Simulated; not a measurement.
# Calculated records

```
Magnetic state of GdInAu from several starts
1.0
     7.69300    0.00000    0.00000
    -3.84650    6.66233    0.00000
     0.00000    0.00000    3.99100
Gd In Au
3 3 3
Direct
  0.58500 0.00000 0.50000
  0.41500 0.41500 0.50000
  0.00000 0.58500 0.50000
  0.24500 0.00000 0.00000
  0.75500 0.75500 0.00000
  0.00000 0.24500 0.00000
  0.33333 0.66667 0.00000
  0.66667 0.33333 0.00000
  0.00000 0.00000 0.50000
# method: PBE with U = 6 eV on Gd f; plane-wave spin-polarised DFT, collinear, PAW, self-consistent single point; PAW set soft_1 (and 2 further levels or steps)
# program: unnamed code
# settings of one run: cutoff 420 eV, 8×8×8 k-mesh, Fermi-Dirac occupations, smearing width 0.05 eV, search for lower states off, start orbitals atoms, PAW set soft 1
# cost: 3 runs, 39 min in all on 8 threads of Arm Neoverse V2, shared host (the runs of this entry)
# notes: The run is spin-polarised, with a total moment of 7.24 μB a cell. The program’s warnings: filled band counts differ across k points. Functional: PBE with U = 6 eV on Gd f. The cell is a database entry; whether it is the phase that this substance takes at low temperature was not checked, so the results belong to this structure alone. The program’s own search for lower states was off in the run that this rests on. The 4f shell is half filled, so it carries no orbital moment to first order. A coupling run on the lowest state with moments reads a negative rotation (-16 meV a cell at q = (0.33, 0.33, -0.50) of its cell, a point of a coarse mesh), so another order, collinear or not, may lie lower; [rest of the remark cut]
# lowest state found: ferrimagnetic (initial ferri ++−)
# largest site moment in that state: 7.11 μB
# net moment a cell in that state: 7.24 μB
# next state: ferromagnetic, 1.67 meV a magnetic atom higher
```

[Logs and program files are shortened in this print: banners, set-up blocks, solver, clock and traceback lines can be left out without a mark of their own.]

[Logs are printed without paths, hosts, clocks, repeated set-up lines and the standing remarks that a program may print on its own settings, such as how far it seeks lower states.]

[Hosts, paths, dates, database ids (printed as entryN), source tags and the programs' standing remarks are cut or masked in the printed files.]

[Where a cell is said to come from a database of computed structures, the database is the Materials Project.]
